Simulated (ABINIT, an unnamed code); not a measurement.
**BAs (F-43m): elastic constants by linear response**

How stiff is BAs (F-43m), and how do its ions respond?

Main program and level: ABINIT 10.8.3; DFT LDA, scalar-relativistic, plane waves, PseudoDojo norm-conserving pseudopotentials.

### Step 1. The starting structure

Symmetry: F-43m, No. 216, cubic system. The conventional cell has a = 4.777 Å, b = 4.777 Å, c = 4.777 Å, α = 90.00°, β = 90.00°, γ = 90.00°. B has 4 As at 2.07 Å nearest. Nearest to As lie 4 B at 2.07 Å. Farther neighbours are not listed.

### Step 2. A first look

A first run with smearing and empty bands tells whether the crystal has a gap, which decides between fixed occupations and smearing later on.

The input, probe.abi:

```
# ground state
tolvrs 1.0d-08
prtden 1
prtwf 1

# basis, mesh and filling
ecut 42.0
ecutsm 3.0
ngkpt 6 6 6
nshiftk 1
shiftk 0.0 0.0 0.0
istwfk *1
occopt 7
tsmear 0.005
nband 15
nstep 100
diemac 9.0
prtebands 0
prtgsr 0
useylm 1

# cell and atoms
acell 3*1.0 Angstrom
rprim 
    -2.3885 0.0 2.3885
    0.0 2.3885 2.3885
    -2.3885 2.3885 0.0
ntypat 2
znucl 5 33
natom 2
typat 1 2
xred 
    0.0 0.0 0.0
    0.25 0.25 0.25
pp_dirpath "./pseudo"
pseudos "B.upf, As.upf"
```

Command:

```bash
$ OMP_NUM_THREADS=1 mpirun -n 8 abinit probe.abi > probe.log
```

Numbers of over 12 decimals in the logs are rounded to 6 here.

probe.abo, the main output file:

```text
[banners, grids, parts of the stress and lines that vanish by symmetry left out]
- input  file    -> probe.abi
- output file    -> probe.abo
- root for input  files -> probei
[...]
Symmetries : space group F-4 3 m (#216); Bravais cF (face-center cubic)
[...]
mpw =        2421          nfft =       64000          nkpt =          16
[...]
== DATASET  1 ==================================================================
[...]
cutoff_energies: {ecut:  42.0, pawecutdg:  -1.0, }
[...]
ETOT  1  -108.59118715117    -1.086E+02 9.341E-01 2.162E+02
 ETOT  2  -108.92231752511    -3.311E-01 7.820E-03 9.151E+01
 ETOT  3  -108.93432501694    -1.201E-02 2.534E-03 1.701E-01
 ETOT  4  -108.93434272843    -1.771E-05 1.370E-03 4.819E-03
 ETOT  5  -108.93434335795    -6.295E-07 1.011E-03 6.868E-05
 ETOT  6  -108.93434336583    -7.884E-09 1.039E-03 6.150E-06
 ETOT  7  -108.93434336641    -5.781E-10 6.818E-04 1.989E-07
 ETOT  8  -108.93434336642    -1.495E-11 1.049E-03 7.047E-10
 At SCF step    8       vres2   =  7.05E-10 < tolvrs=  1.00E-08 =>converged.
[...]
sigma(1 1)=  1.32344938E-04  sigma(3 2)=  0.00000000E+00
  sigma(2 2)=  1.32344938E-04  sigma(3 1)=  0.00000000E+00
  sigma(3 3)=  1.32344938E-04  sigma(2 1)=  0.00000000E+00
[...]
convergence: {deltae: -1.495E-11, res2:  7.047E-10, residm:  1.049E-03, diffor: null, }
etotal    :  -1.08934343E+02
[...]
sigma(1 1)=  1.32344938E-04  sigma(3 2)=  0.00000000E+00
  sigma(2 2)=  1.32344938E-04  sigma(3 1)=  0.00000000E+00
  sigma(3 3)=  1.32344938E-04  sigma(2 1)=  0.00000000E+00
[...]
- sigma(1 1)=  3.89372251E+00  sigma(3 2)=  0.00000000E+00
- sigma(2 2)=  3.89372251E+00  sigma(3 1)=  0.00000000E+00
- sigma(3 3)=  3.89372251E+00  sigma(2 1)=  0.00000000E+00
[...]
fcart     -0.0000000000E+00 -0.0000000000E+00 -0.0000000000E+00
           strten      1.3234493826E-04  1.3234493826E-04  1.3234493826E-04
================================================================================

[key lines of the parts left out:]
pressure_GPa:  -3.8937E+00
```

Wall time 4.6 s (8 MPI ranks of Arm Neoverse V1, shared host).

This step gave:

| Item | Value |
| --- | --- |
| volume per atom | 13.63 Å³ |
| pressure | -3.894 GPa |
| gap on the k-mesh | 1.239 eV |

A gap of 1.2 eV opens on this mesh, so the crystal is taken as an insulator.

### Step 3. Relaxation

The harmonic expansion needs vanishing forces, and a free crystal bears no stress, so cell and atoms are brought to rest. Stress is more sensitive to the basis than forces are: the last 3 Ha under the cutoff are smoothed with ecutsm.

The input, relax.abi:

```
# relaxation
ionmov 2
optcell 2
dilatmx 1.08
ntime 40
tolmxf 1.0d-05
tolvrs 1.0d-14
prtwf 0
prtden 0
chksymtnons 0

# basis, mesh and filling
ecut 42.0
ecutsm 3.0
ngkpt 10 10 10
nshiftk 1
shiftk 0.0 0.0 0.0
istwfk *1
occopt 1
nband 9
nstep 100
diemac 9.0
prtebands 0
prtgsr 0
useylm 1

# cell and atoms
acell 3*1.0 Angstrom
rprim 
    -2.3885 0.0 2.3885
    0.0 2.3885 2.3885
    -2.3885 2.3885 0.0
ntypat 2
znucl 5 33
natom 2
typat 1 2
xred 
    0.0 0.0 0.0
    0.25 0.25 0.25
pp_dirpath "./pseudo"
pseudos "B.upf, As.upf"
```

Command:

```bash
$ OMP_NUM_THREADS=1 mpirun -n 8 abinit relax.abi > relax.log
```

relax.abo, the main output file:

```text
[banners, grids, parts of the stress and lines that vanish by symmetry left out]
- input  file    -> relax.abi
- output file    -> relax.abo
- root for input  files -> relaxi
[...]
Symmetries : space group F-4 3 m (#216); Bravais cF (face-center cubic)
[...]
mpw =        3032          nfft =       91125          nkpt =          47
[...]
== DATASET  1 ==================================================================
[...]
cutoff_energies: {ecut:  42.0, pawecutdg:  -1.0, }
[...]
ETOT  1  -105.93238926812    -1.059E+02 2.102E+00 1.879E+03
 ETOT  2  -108.66062520267    -2.728E+00 6.369E-02 3.111E+03
 ETOT  3  -108.90153672663    -2.409E-01 5.819E-03 3.808E+02
 ETOT  4  -108.87090704169     3.063E-02 1.211E-04 7.357E+02
 ETOT  5  -108.92928844638    -5.838E-02 2.995E-03 6.395E+01
[...]
At SCF step   16       vres2   =  9.60E-15 < tolvrs=  1.00E-14 =>converged.
[...]
sigma(1 1)=  1.33407720E-04  sigma(3 2)=  0.00000000E+00
  sigma(2 2)=  1.33407720E-04  sigma(3 1)=  0.00000000E+00
  sigma(3 3)=  1.33407720E-04  sigma(2 1)=  0.00000000E+00
[...]
convergence: {deltae: -7.844E-12, res2:  9.598E-15, residm:  1.480E-17, diffor: null, }
etotal    :  -1.08935035E+02
[...]
ETOT  1  -108.93213385971    -1.089E+02 2.538E-02 4.455E+01
[...]
At SCF step   12       vres2   =  7.44E-16 < tolvrs=  1.00E-14 =>converged.
[...]
sigma(1 1)=  7.86892998E-05  sigma(3 2)=  0.00000000E+00
  sigma(2 2)=  7.86892998E-05  sigma(3 1)=  0.00000000E+00
  sigma(3 3)=  7.86892998E-05  sigma(2 1)=  0.00000000E+00
[...]
convergence: {deltae: -4.306E-12, res2:  7.445E-16, residm:  1.175E-17, diffor: null, }
etotal    :  -1.08935268E+02
[...]
ETOT  1  -108.92938251567    -1.089E+02 1.515E-03 8.636E+01
[...]
At SCF step   12       vres2   =  7.67E-16 < tolvrs=  1.00E-14 =>converged.
[...]
sigma(1 1)= -2.86409139E-06  sigma(3 2)=  0.00000000E+00
  sigma(2 2)= -2.86409139E-06  sigma(3 1)=  0.00000000E+00
  sigma(3 3)= -2.86409139E-06  sigma(2 1)=  0.00000000E+00
[...]
convergence: {deltae:  2.700E-12, res2:  7.672E-16, residm:  2.667E-17, diffor: null, }
etotal    :  -1.08935386E+02
[...]
ETOT  1  -108.93537850587    -1.089E+02 4.147E-09 1.040E-01
[...]
ETOT  8  -108.93538567922    -5.898E-12 1.447E-14 1.786E-12
 ETOT  9  -108.93538567922    -2.302E-12 7.888E-16 2.369E-15
 At SCF step    9       vres2   =  2.37E-15 < tolvrs=  1.00E-14 =>converged.
[...]
sigma(1 1)=  5.70344293E-08  sigma(3 2)=  0.00000000E+00
  sigma(2 2)=  5.70344293E-08  sigma(3 1)=  0.00000000E+00
  sigma(3 3)=  5.70344293E-08  sigma(2 1)=  0.00000000E+00
[...]
convergence: {deltae: -2.302E-12, res2:  2.369E-15, residm:  7.888E-16, diffor: null, }
etotal    :  -1.08935386E+02
[...]
At Broyd/MD step   4, gradients are converged :
[...]
sigma(1 1)=  5.70344293E-08  sigma(3 2)=  0.00000000E+00
  sigma(2 2)=  5.70344293E-08  sigma(3 1)=  0.00000000E+00
  sigma(3 3)=  5.70344293E-08  sigma(2 1)=  0.00000000E+00
[...]
- sigma(1 1)=  1.67801084E-03  sigma(3 2)=  0.00000000E+00
- sigma(2 2)=  1.67801084E-03  sigma(3 1)=  0.00000000E+00
- sigma(3 3)=  1.67801084E-03  sigma(2 1)=  0.00000000E+00
[...]
fcart     -0.0000000000E+00 -0.0000000000E+00 -0.0000000000E+00
           strten      5.7034429304E-08  5.7034429304E-08  5.7034429304E-08
================================================================================

[key lines of the parts left out:]
pressure_GPa:  -1.6780E-03
Total energy (etotal) [Ha]= -1.08935385679218E+02
```

Wall time 38 s (8 MPI ranks); 5 min of CPU time.

Step by step:

| step | energy less that of the first step (eV) | largest force (eV/Å) | volume (Å³) |
| --- | --- | --- | --- |
| 1 | 0.0000 | 0.0000 | 27.25 |
| 2 | -0.0064 | 0.0000 | 26.93 |
| 3 | -0.0096 | 0.0000 | 26.48 |
| 4 | -0.0096 | 0.0000 | 26.49 |

| conventional cell, symmetrised | before | after | change |
| --- | --- | --- | --- |
| a (Å) | 4.777 | 4.732 | -0.9 % |
| b (Å) | 4.777 | 4.732 | -0.9 % |
| c (Å) | 4.777 | 4.732 | -0.9 % |
| volume (Å³/atom) | 13.63 | 13.25 | -2.8 % |

Final coordinates:

```xyz
2
Lattice="-2.3660 0.0000 2.3660 0.0000 2.3660 2.3660 -2.3660 2.3660 0.0000" Properties=species:S:1:pos:R:3 pbc="T T T"
B     0.0000    0.0000    0.0000
As   -1.1830    1.1830    1.1830
```

This step gave:

```
volume per atom : 13.25 Å³
pressure        : -0.001678 GPa
```

The volume changes by -2.8 % in this run and stands -2.8 % from the first cell.

### Step 4. Ground state

The response is built on these wavefunctions, so the potential is converged far more tightly than an energy would need. The mesh is shifted off Γ, since shifted meshes converge sums over the zone faster. ecutsm smooths the kinetic energy at the cutoff, which the strain response needs since the basis changes with the cell.

The input, gs.abi:

```
# ground state
tolvrs 1.0d-16
prtden 1
prtwf 1

# basis, mesh and filling
ecut 42.0
ecutsm 3.0
ngkpt 8 8 8
nshiftk 4
shiftk 
    0.5 0.5 0.5
    0.5 0.0 0.0
    0.0 0.5 0.0
    0.0 0.0 0.5
istwfk *1
occopt 1
nband 9
nstep 100
diemac 9.0
prtebands 0
prtgsr 0
useylm 1

# cell and atoms
acell 3*1.0 Angstrom
rprim 
    -2.366049021 0.0 2.366049021
    0.0 2.366049021 2.366049021
    -2.366049021 2.366049021 0.0
ntypat 2
znucl 5 33
natom 2
typat 1 2
xred 
    0.0 0.0 0.0
    0.25 0.25 0.25
pp_dirpath "./pseudo"
pseudos "B.upf, As.upf"
```

Command:

```bash
$ OMP_NUM_THREADS=1 mpirun -n 8 abinit gs.abi > gs.log
```

gs.abo, the main output file:

```text
[banners, grids, parts of the stress and lines that vanish by symmetry left out]
- input  file    -> gs.abi
- output file    -> gs.abo
- root for input  files -> gsi
[...]
Symmetries : space group F-4 3 m (#216); Bravais cF (face-center cubic)
[...]
mpw =        2340          nfft =       64000          nkpt =          60
[...]
== DATASET  1 ==================================================================
[...]
cutoff_energies: {ecut:  42.0, pawecutdg:  -1.0, }
[...]
ETOT  1  -106.11476547120    -1.061E+02 1.838E+00 1.272E+03
 ETOT  2  -108.68382831848    -2.569E+00 1.205E-01 2.028E+03
 ETOT  3  -108.90455200199    -2.207E-01 4.627E-03 2.451E+02
 ETOT  4  -108.88784986130     1.670E-02 6.005E-05 3.809E+02
 ETOT  5  -108.93198577386    -4.414E-02 1.601E-03 2.643E+01
[...]
ETOT 15  -108.93540017890    -7.105E-14 1.985E-17 2.567E-15
 ETOT 16  -108.93540017890     2.387E-12 7.169E-19 3.137E-17
 At SCF step   16       vres2   =  3.14E-17 < tolvrs=  1.00E-16 =>converged.
[...]
sigma(1 1)=  2.30363225E-08  sigma(3 2)=  0.00000000E+00
  sigma(2 2)=  2.30363225E-08  sigma(3 1)=  0.00000000E+00
  sigma(3 3)=  2.30363225E-08  sigma(2 1)=  0.00000000E+00
[...]
convergence: {deltae:  2.387E-12, res2:  3.137E-17, residm:  7.169E-19, diffor: null, }
etotal    :  -1.08935400E+02
[...]
sigma(1 1)=  2.30363225E-08  sigma(3 2)=  0.00000000E+00
  sigma(2 2)=  2.30363225E-08  sigma(3 1)=  0.00000000E+00
  sigma(3 3)=  2.30363225E-08  sigma(2 1)=  0.00000000E+00
[...]
- sigma(1 1)=  6.77752008E-04  sigma(3 2)=  0.00000000E+00
- sigma(2 2)=  6.77752008E-04  sigma(3 1)=  0.00000000E+00
- sigma(3 3)=  6.77752008E-04  sigma(2 1)=  0.00000000E+00
[...]
fcart     -0.0000000000E+00 -0.0000000000E+00 -0.0000000000E+00
           strten      2.3036322523E-08  2.3036322520E-08  2.3036322523E-08
================================================================================

[key lines of the parts left out:]
pressure_GPa:  -6.7775E-04
```

It took 12 s on 8 MPI ranks.

Numbers from this step:

```
pressure : -6.78e-4 GPa
```

The cell stands at -6.8e-4 GPa, close enough for phonons.

### Step 5. Empty bands

Empty bands on the ground state's density check that the gap assumed so far is there in this cell.

The input, gap.abi:

```
# empty bands on the ground state's density
iscf -2
getden_filepath "gso_DEN"
tolwfr 1.0d-12
nbdbuf 2
prtwf 0

# basis, mesh and filling
ecut 42.0
ecutsm 3.0
ngkpt 12 12 12
nshiftk 1
shiftk 0.0 0.0 0.0
istwfk *1
occopt 1
nband 13
nstep 100
diemac 9.0
prtebands 0
prtgsr 0
useylm 1

# cell and atoms
acell 3*1.0 Angstrom
rprim 
    -2.366049021 0.0 2.366049021
    0.0 2.366049021 2.366049021
    -2.366049021 2.366049021 0.0
ntypat 2
znucl 5 33
natom 2
typat 1 2
xred 
    0.0 0.0 0.0
    0.25 0.25 0.25
pp_dirpath "./pseudo"
pseudos "B.upf, As.upf"
```

Command:

```bash
$ OMP_NUM_THREADS=1 mpirun -n 8 abinit gap.abi > gap.log
```

gap.abo, the main output file:

```text
[banners, grids, parts of the stress and lines that vanish by symmetry left out]
- input  file    -> gap.abi
- output file    -> gap.abo
- root for input  files -> gapi
[...]
Symmetries : space group F-4 3 m (#216); Bravais cF (face-center cubic)
[...]
mpw =        2357          nfft =       64000          nkpt =          72
[...]
== DATASET  1 ==================================================================
[...]
cutoff_energies: {ecut:  42.0, pawecutdg:  -1.0, }
[...]
-outvars: echo values of variables after computation
            acell      1.8897261259E+00  1.8897261259E+00  1.8897261259E+00 Bohr
================================================================================
```

It took 8.5 s on 8 MPI ranks.

Read from the output:

```
gap on the k-mesh : 1.122 eV
```

In this cell the gap on the mesh is 1.1 eV, indirect (smallest direct 3.3 eV), so fixed occupations hold.

### Step 6. Linear response at Γ

The derivative of the wavefunctions by k comes first, since the response to a field is built on it; then the field and the displacements that symmetry doesn't supply are solved at q = 0. Strain perturbations add the elastic and piezoelectric tensors.

It reads the wavefunctions written in step 4.

The input, dfpt_gamma.abi:

```
ndtset 2

# common to the responses
getwfk_filepath "gso_WFK"
kptopt 2
nqpt 1
qpt 0.0 0.0 0.0
asr 0
chneut 0

# d/dk
rfelfd1 2
rfdir1 1 1 1
iscf1 -3
tolwfr1 1.0d-20

# displacements, field, strain
rfphon2 1
rfatpol2 1 2
rfdir2 1 1 1
rfelfd2 3
getddk2 1
rfstrs2 3
tolvrs2 1.0d-10
prtwf2 0

# basis, mesh and filling
ecut 42.0
ecutsm 3.0
ngkpt 8 8 8
nshiftk 4
shiftk 
    0.5 0.5 0.5
    0.5 0.0 0.0
    0.0 0.5 0.0
    0.0 0.0 0.5
istwfk *1
occopt 1
nband 9
nstep 100
diemac 9.0
prtebands 0
prtgsr 0
useylm 1

# cell and atoms
acell 3*1.0 Angstrom
rprim 
    -2.366049021 0.0 2.366049021
    0.0 2.366049021 2.366049021
    -2.366049021 2.366049021 0.0
ntypat 2
znucl 5 33
natom 2
typat 1 2
xred 
    0.0 0.0 0.0
    0.25 0.25 0.25
pp_dirpath "./pseudo"
pseudos "B.upf, As.upf"
```

Command:

```bash
$ OMP_NUM_THREADS=1 mpirun -n 8 abinit dfpt_gamma.abi > dfpt_gamma.log
```

dfpt_gamma.abo, the main output file:

```text
[banners, grids, parts of the stress and lines that vanish by symmetry left out]
- input  file    -> dfpt_gamma.abi
- output file    -> dfpt_gamma.abo
- root for input  files -> dfpt_gammai
[...]
DATASET    1 : space group F-4 3 m (#216); Bravais cF (face-center cubic)
[...]
nfft =       64000          nkpt =        1024
[...]
DATASET    2 : space group F-4 3 m (#216); Bravais cF (face-center cubic)
[...]
nfft =       64000          nkpt =        1024
[...]
== DATASET  1 ==================================================================
[...]
cutoff_energies: {ecut:  42.0, pawecutdg:  -1.0, }
[...]
- 33.00000  15.00000  180309                  znucl, zion, pspdat
[...]
Perturbation : derivative vs k along direction   1
[...]
-ETOT  1  -60.893208261762     -6.089E+01 2.308E+00 0.000E+00
 ETOT  2  -61.047047031070     -1.538E-01 1.238E-01 0.000E+00
 ETOT  3  -61.050039267407     -2.992E-03 2.978E-03 0.000E+00
 ETOT  4  -61.050137771413     -9.850E-05 1.009E-04 0.000E+00
 ETOT  5  -61.050141929943     -4.159E-06 1.334E-05 0.000E+00
[...]
At SCF step   19   max residual=  9.99E-21 < tolwfr=  1.00E-20 =>converged.
[...]
Perturbation : derivative vs k along direction   2
[...]
-ETOT  1  -60.893208261396     -6.089E+01 2.308E+00 0.000E+00
[...]
At SCF step   19   max residual=  9.99E-21 < tolwfr=  1.00E-20 =>converged.
[...]
Perturbation : derivative vs k along direction   3
[...]
-ETOT  1  -60.893208261030     -6.089E+01 2.308E+00 0.000E+00
[...]
At SCF step   19   max residual=  9.99E-21 < tolwfr=  1.00E-20 =>converged.
[...]
1        1       1.4374100545   -0.0000000000
     1        2      -0.7187050273   -0.0000000000
     1        3      -0.7187050272    0.0000000000
     2        1      -0.7187050273   -0.0000000000
     2        2       1.4374100545   -0.0000000000
     2        3       0.7187050272   -0.0000000000
     3        1      -0.7187050272    0.0000000000
     3        2       0.7187050272   -0.0000000000
     3        3       1.4374100545   -0.0000000000
[...]
== DATASET  2 ==================================================================
[...]
cutoff_energies: {ecut:  42.0, pawecutdg:  -1.0, }
[...]
Perturbation : displacement of atom   1   along direction   1
[...]
-ETOT  1   7.832477     -2.370E+02 1.122E+00 2.257E+03
[...]
At SCF step    9       vres2   =  2.16E-11 < tolvrs=  1.00E-10 =>converged.
[...]
Perturbation : displacement of atom   2   along direction   1
[...]
-ETOT  1   15.418588380746     -3.776E+04 3.433E+01 7.266E+01
[...]
At SCF step   10       vres2   =  6.22E-11 < tolvrs=  1.00E-10 =>converged.
[...]
Perturbation : homogeneous electric field along direction   1
[...]
-ETOT  1  -174.74779502231     -1.747E+02 6.514E+01 2.055E+04
[...]
At SCF step   11       vres2   =  6.38E-12 < tolvrs=  1.00E-10 =>converged.
[...]
-ETOT  1   15.807216340024     -2.163E+02 9.361E+00 5.075E+04
[...]
At SCF step   10       vres2   =  1.21E-11 < tolvrs=  1.00E-10 =>converged.
[...]
-ETOT  1   15.807266675030     -2.163E+02 9.361E+00 5.075E+04
[...]
-ETOT  1   15.808156769962     -2.163E+02 9.361E+00 5.075E+04
[...]
-ETOT  1   4.382148     -1.372E+02 3.227E+00 1.531E+04
[...]
-ETOT  1   4.381476     -1.372E+02 3.227E+00 1.531E+04
[...]
At SCF step    9       vres2   =  8.18E-11 < tolvrs=  1.00E-10 =>converged.
[...]
-ETOT  1   4.381996     -1.372E+02 3.227E+00 1.531E+04
[...]
ETOT  8   1.076420     -1.472E-09 3.349E-09 1.594E-08
 ETOT  9   1.076420     -7.088E-11 1.832E-10 7.835E-11
 At SCF step    9       vres2   =  7.83E-11 < tolvrs=  1.00E-10 =>converged.
[...]
Dielectric tensor, in cartesian coordinates,
[...]
1    4   1    4         9.6011285417        -0.0000000000
   1    4   2    4        -0.0000000000        -0.0000000000
   1    4   3    4        -0.0000000000        -0.0000000000
   2    4   1    4        -0.0000000000        -0.0000000000
   2    4   2    4         9.6011285417        -0.0000000000
   2    4   3    4        -0.0000000000        -0.0000000000
   3    4   1    4        -0.0000000000        -0.0000000000
   3    4   2    4         0.0000000000        -0.0000000000
   3    4   3    4         9.6011285417        -0.0000000000
  Effective charges, in cartesian coordinates,
[...]
1    1   1    4        -0.5381307011         0.0000000000
   2    1   1    4         0.0000000000         0.0000000000
   3    1   1    4        -0.0000000000         0.0000000000
   1    2   1    4         0.5381576292         0.0000000000
   2    2   1    4         0.0000000000         0.0000000000
[...]
Effective charges, in cartesian coordinates,
[...]
Rigid-atom elastic tensor , in cartesian coordinates,
[...]
Rigid-atom proper piezoelectric tensor, in cartesian coordinates,
[...]
2    4   2    6        -0.0001021434         0.0000000000
   2    4   3    6         0.0000000000         0.0000000000
   3    4   1    5         0.0000000000         0.0000000000
   3    4   2    5        -0.0000000000         0.0000000000
   3    4   3    5        -0.0000000000         0.0000000000
   3    4   1    6        -0.0000000000         0.0000000000
   3    4   2    6         0.0000000000         0.0000000000
   3    4   3    6        -0.0001021409         0.0000000000
  Phonon wavevector (reduced coordinates) :  0.00000  0.00000  0.00000
 Phonon energies in Hartree :
[...]
Phonon frequencies in cm-1    :
-  1.287630E+00  1.287630E+00  1.287631E+00  7.003992E+02  7.003992E+02
-  7.003992E+02
  Phonon at Gamma, with non-analyticity in the
[...]
Phonon energies in Hartree :
[...]
Phonon frequencies in cm-1    :
-  1.287630E+00  1.287630E+00  1.287631E+00  7.003992E+02  7.003992E+02
-  7.046197E+02
  Phonon at Gamma, with non-analyticity in the
[...]
Phonon energies in Hartree :
[...]
Phonon frequencies in cm-1    :
-  1.287630E+00  1.287631E+00  1.287631E+00  7.003992E+02  7.003992E+02
-  7.046197E+02
  Phonon at Gamma, with non-analyticity in the
[...]
Phonon energies in Hartree :
[...]
Phonon frequencies in cm-1    :
-  1.287630E+00  1.287631E+00  1.287631E+00  7.003992E+02  7.003992E+02
-  7.046197E+02
[...]
fcart2     0.0000000000E+00  0.0000000000E+00  0.0000000000E+00
           strten2     0.0000000000E+00  0.0000000000E+00  0.0000000000E+00
================================================================================
```

Elapsed: 13 min, on 8 MPI ranks; 1.7 h of CPU time.

Read from the output:

- miss of the charge sum rule: 2.69e-5 e
- largest acoustic frequency at the zone centre before the sum rule: 1.29 cm⁻¹
- highest optical zone-centre mode (no LO-TO term): 700.4 cm⁻¹
- lowest optical zone-centre mode: 700.4 cm⁻¹
- mean high-frequency dielectric constant: 9.601
- largest Born charge in size (third of the trace): 0.5382 e

Born charge (rows field, columns displacement), before the sum rule (e), principal values of the symmetric part by kind of site:

| atom | atoms with these values | low | middle | high | mean |
| --- | --- | --- | --- | --- | --- |
| B1 | 1 | -0.5381 | -0.5381 | -0.5381 | -0.5381 |
| As2 | 1 | 0.5382 | 0.5382 | 0.5382 | 0.5382 |

In full for B1:

```
-0.5381  0.0000  0.0000
 0.0000 -0.5381  0.0000
 0.0000  0.0000 -0.5381
```

High-frequency dielectric tensor:

```
9.60 0.00 0.00
0.00 9.60 0.00
0.00 0.00 9.60
```

The acoustic modes at Γ come out as far as 1.3 cm⁻¹ from zero, where they should vanish, a small numerical error; the Born charges miss their sum rule by 2.7e-5 e, which is good.

[end of part 1 of 3]

[Host names and launcher messages were left out of these logs when they were recorded.]

[Logs are printed without paths, hosts, clocks, repeated set-up lines and the standing remarks that a program may print on its own settings, such as how far it seeks lower states.]

[Hosts, paths, dates, database ids (printed as entryN), source tags and the programs' standing remarks are cut or masked in the printed files.]
